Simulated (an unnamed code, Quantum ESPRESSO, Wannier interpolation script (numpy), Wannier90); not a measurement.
# AgPt in the unnamed code and in Quantum ESPRESSO with Wannier90, part 2 of 2

The same cell of AgPt goes through two programs. Which numbers are robust?

unnamed code, and Quantum ESPRESSO with Wannier90; PBE, plane waves, spinors with spin–orbit coupling; Wannier interpolation.

So far. Step 4 (Berry-phase sums): On the meshes from coarse to fine the spin Hall component z:xy at 300 K reads 1007, 1225 and 1118 (hbar/e) S/cm. The last step changes it by about 10 %. Step 5 (Self-consistent run, Quantum ESPRESSO): The run, held to time reversal, converged; its Fermi energy lies at 20.01 eV on this program's zero.

### 9. Sums over the zone

Level of this step: Wannier interpolation of PBE plane-wave DFT on spinors with spin-orbit coupling, PseudoDojo norm-conserving fully relativistic potentials; rigid bands, intrinsic parts (Wannier interpolation script (numpy)).

The same sums are made on Wannier90's model.

A script takes Wannier90's subspace and gauge as they are, with no iterations of its own, and reads the exact spin matrices. Pairs of states closer than 0.02 eV are damped in the spin and orbital sums (the key broadening serves the optics alone). Meshes are rounded to multiples of the Wannier mesh, and the results are averaged over the point group, which imposes its zeros and equalities. The key l_leaves_out drops the listed p shells from the orbital operator. 

Input file berry.in:

```
seed = w
model = wannier90
reduce_mesh = true
fermi_energy = 20.01281
temperature = 300
threads = 2
electrons = 21
meshes = 24 24 12  48 48 24  72 72 36
outer_window = 11.05 60.57
frozen_window = 11.05 23.01
l_leaves_out = 2 5  # p shells of the metals
broadening = 0.1
plane = -0.5 -0.5 -0.0  1 0 0  0 1 0
plane_points = 61
node_window = 0.2
node_mesh = 14
```

Run with:

```
> python berry.py berry.in
```

The program printed:

```text
Wannier interpolation of Berry-phase quantities

 bands 74, functions 36, k-points 108 (6 6 3), neighbours 8
 states in the outer window: 66 to 72; frozen: 20 to 24
 subspace: Omega_I = 26.8909 A^2 [...]; least singular value of the projections 1.36e-01; [...]; share on the trial orbitals 0.9925
 total spread 34.3695 A^2
   n      centre (A)                     spread (A^2)
   1   -0.6829   -0.3181    2.2707     1.0882
   2   -0.6822   -0.3206    2.2706     1.0882
   3   -0.0041   -0.2913    2.8060     0.9546
   4   -0.0044   -0.2898    2.8036     0.9545
   5    0.6750   -0.3403    2.2691     1.0809
   6    0.6743   -0.3426    2.2695     1.0808
[...]
sums are averaged over 24 operations of the point group (12 with time reversal)
 Fermi level of the model for 21 electrons at 300 K: 20.0234 eV (+11 meV from the typed one)
 model ready after 15 s

 anomalous Hall conductivity at the Fermi level (S/cm)
   mesh            T = 0: yz          zx          xy    |  T: yz          zx          xy       seconds   points summed
   24   24   12          0.0         0.0         0.0  |         0.0         0.0         0.0      18.3      6912
   48   48   24          0.0         0.0         0.0  |         0.0         0.0         0.0      14.8      5400
   72   72   36          0.0         0.0         0.0  |         0.0         0.0         0.0      38.9     14364
 mesh 24 24 12: spin Hall z:xy x:yz y:zx    1000.0     841.7    1097.1; orbital    1722.2      57.9     843.0; Nernst   0.000   0.000   0.000
 mesh 48 48 24: spin Hall z:xy x:yz y:zx    1209.3     867.8    1080.2; orbital    1760.6      54.2     824.4; Nernst   0.000   0.000   0.000
 mesh 72 72 36: spin Hall z:xy x:yz y:zx    1103.2     919.7    1094.4; orbital    1701.0      68.8     817.6; Nernst   0.000   0.000   0.000
 largest part removed by the averaging on the shifted mesh 24 24 12 (noise of model and mesh): ahc 8, shc 403, ohc 62

 at the Fermi level, T = 300 K: states below 20.997, density of states 0.909 /eV a cell
[...]
plasma energies xx yy zz (eV):    6.886    6.886    4.756
[...]
spin Hall conductivity ((hbar/e) S/cm); rows current, columns field
   x         0.0        0.0        0.0
             0.0        0.0      919.7
             0.0    -1094.4        0.0
   y         0.0        0.0     -919.7
             0.0        0.0        0.0
          1094.4        0.0        0.0
   z         0.0     1103.2        0.0
         -1103.2        0.0        0.0
             0.0        0.0        0.0
 orbital (atom-centred) Hall conductivity ((hbar/e) S/cm); rows current, columns field
   x         0.0        0.0        0.0
             0.0        0.0       68.8
             0.0     -817.6        0.0
   y         0.0        0.0      -68.8
             0.0        0.0        0.0
           817.6        0.0        0.0
   z         0.0     1701.0        0.0
         -1701.0        0.0        0.0
             0.0        0.0        0.0
[...]
curvature map on 61 x 61 points: largest |Omega| x y z (A^2)        0.5        0.6       15.2

 touching points of neighbouring bands within 0.2 eV: 5 found (4 s; the search isn't exhaustive)
    k (fractional)              lower band  E-EF (eV)  Chern number
   0.2578   0.1336   0.0005       21       0.132 line or unresolved
  -0.1880   0.3746  -0.0046       21      -0.072 line or unresolved
   0.3689  -0.0013  -0.0015       21       0.005 line or unresolved
   0.3333  -0.3217   0.4940       23      -0.053 line or unresolved
  -0.3051   0.3100   0.4941       23      -0.168 line or unresolved

 done after 102 s
```

Run time: 1.7 min. Hardware: 2 threads of Arm Neoverse N1, shared host; peak memory 0.49 GiB; 3 min of CPU time.

The model follows the run's bands within 1.5 eV of the Fermi energy to 16 meV r.m.s. and 68 meV at worst, inside the 50 and 400 meV that were set as limits.

On the meshes from coarse to fine the spin Hall component z:xy at 300 K reads 1000, 1209 and 1103 (hbar/e) S/cm. The last step changes it by about 10 %.

### 10. The two chains compared

Potentials: PAW in the unnamed code, norm-conserving in Quantum ESPRESSO. Cutoffs 420 and 966 eV, self-consistent meshes 9×9×5 and 9×9×5, smearing 0.05 and 0.05 eV.

```
                                              quantity   unnamed  Quantum ESPRESSO
                spin Hall conductivity ((hbar/e) S/cm)      1118              1103
miss along the path near the Fermi energy, r.m.s. (eV)  0.009566            0.0155
```

The runs together, line x:yz. Spin Hall conductivity, x:yz against shift of the Fermi energy, zero at the neutral filling; values in (hbar/e) S/cm:

```
shift of the Fermi energy (eV)  unnamed  Quantum ESPRESSO
                         -1.50    -402              -380
                         -1.40    -108             -72.7
                         -1.35    24.7              53.4
                         -1.25     461               517
                         -1.20     850               878
                         -1.10    1499              1513
                         -1.00     770               823
                         -0.95     303               362
                         -0.85     518               542
                         -0.75     744               721
                         -0.70     844               823
                         -0.60    1014              1019
                         -0.55     952               953
                         -0.45    1036              1032
                         -0.35    1098              1100
                         -0.30    1064              1060
                         -0.20    1098              1089
                         -0.10    1049              1006
                         -0.05    1036              1002
                          0.00     932               920
                          0.05     949               931
                          0.10     959               928
                          0.20     867               870
                          0.30     803               804
                          0.35     786               804
                          0.45     746               757
                          0.55     660               684
                          0.60     650               662
                          0.70     532               553
                          0.75     517               543
                          0.85     458               426
                          0.95     417               400
                          1.00     382               360
                          1.10     317               295
                          1.20     212               210
                          1.25     217               217
                          1.35     130               142
                          1.40     106               141
                          1.50    68.5              97.7
```

### 11. By hand

The volume an atom is 16.08 Å³, and its cube root, d = 2.52 Å, serves as a length scale. One conductance quantum over that length gives (e²/h)/d = 3.874×10⁻⁵ S / 2.52×10⁻⁸ cm = 1537 S/cm. The computed 1103 (ħ/e) × S/cm is 0.72 of that. For a sample with a resistivity of 50 μΩ cm (σ = 2×10⁴ S/cm, a value assumed for the example) the spin Hall angle, θ = (2e/ħ) σ_s/σ, would be 2 × 1103/20000 = 11 %; authors who leave out the factor 2 quote half of that.

### 12. Results

```yaml
spin_hall_conductivity_dft: 1118 (hbar/e) S/cm
spin_hall_conductivity_quantum_espresso: 1103 (hbar/e) S/cm
```

In words: The spin Hall conductivities, 1118 and 1103, differ by 1.3 % of the larger, which lies inside the last mesh step of the sums (107), so no difference between the programs is shown. Along the transition series the intrinsic spin Hall conductivity tends to be negative up to about seven s and d electrons an atom and positive beyond, following the sign of L·S. This crystal has 10, and its sign follows the trend. Over the scan the two curves (x:yz) lie furthest apart at a shift of -0.90 eV (305 against 369), which is 4.3 % of the larger curve's peak. Both models are summed by one script on like meshes, so this tests the states and the Wannier functions, not the sum. The spin operators differ too: projected for the unnamed code, exact for Quantum ESPRESSO. postw90, at 0 K, on coarse meshes and at the typed Fermi energy, gives a spin Hall component z:xy of 369 on 18×18×9; sums at 0 K on such meshes scatter, so these are rough checks. The orbital Hall values in the logs, 2306 and 1701, rest on different operators (the key l_leaves_out is set in one alone) and can't be compared. Only the intrinsic part is computed; wherever there are carriers, scattering adds side-jump and skew parts of either sign. The cell comes from a database of computed structures and need not be a phase that has been made.

[Logs and program files are shortened in this print: banners, set-up blocks, solver, clock and traceback lines can be left out without a mark of their own.]

[Logs are printed without paths, hosts, clocks, repeated set-up lines and the standing remarks that a program may print on its own settings, such as how far it seeks lower states.]

[Hosts, paths, dates, database ids (printed as entryN), source tags and the programs' standing remarks are cut or masked in the printed files.]

[Where a cell is said to come from a database of computed structures, the database is the Materials Project.]

[Lattice constants of own cells that a recipe calls measured were typed without a cited source.]

[This study's Quantum ESPRESSO runs used version 7.5.]
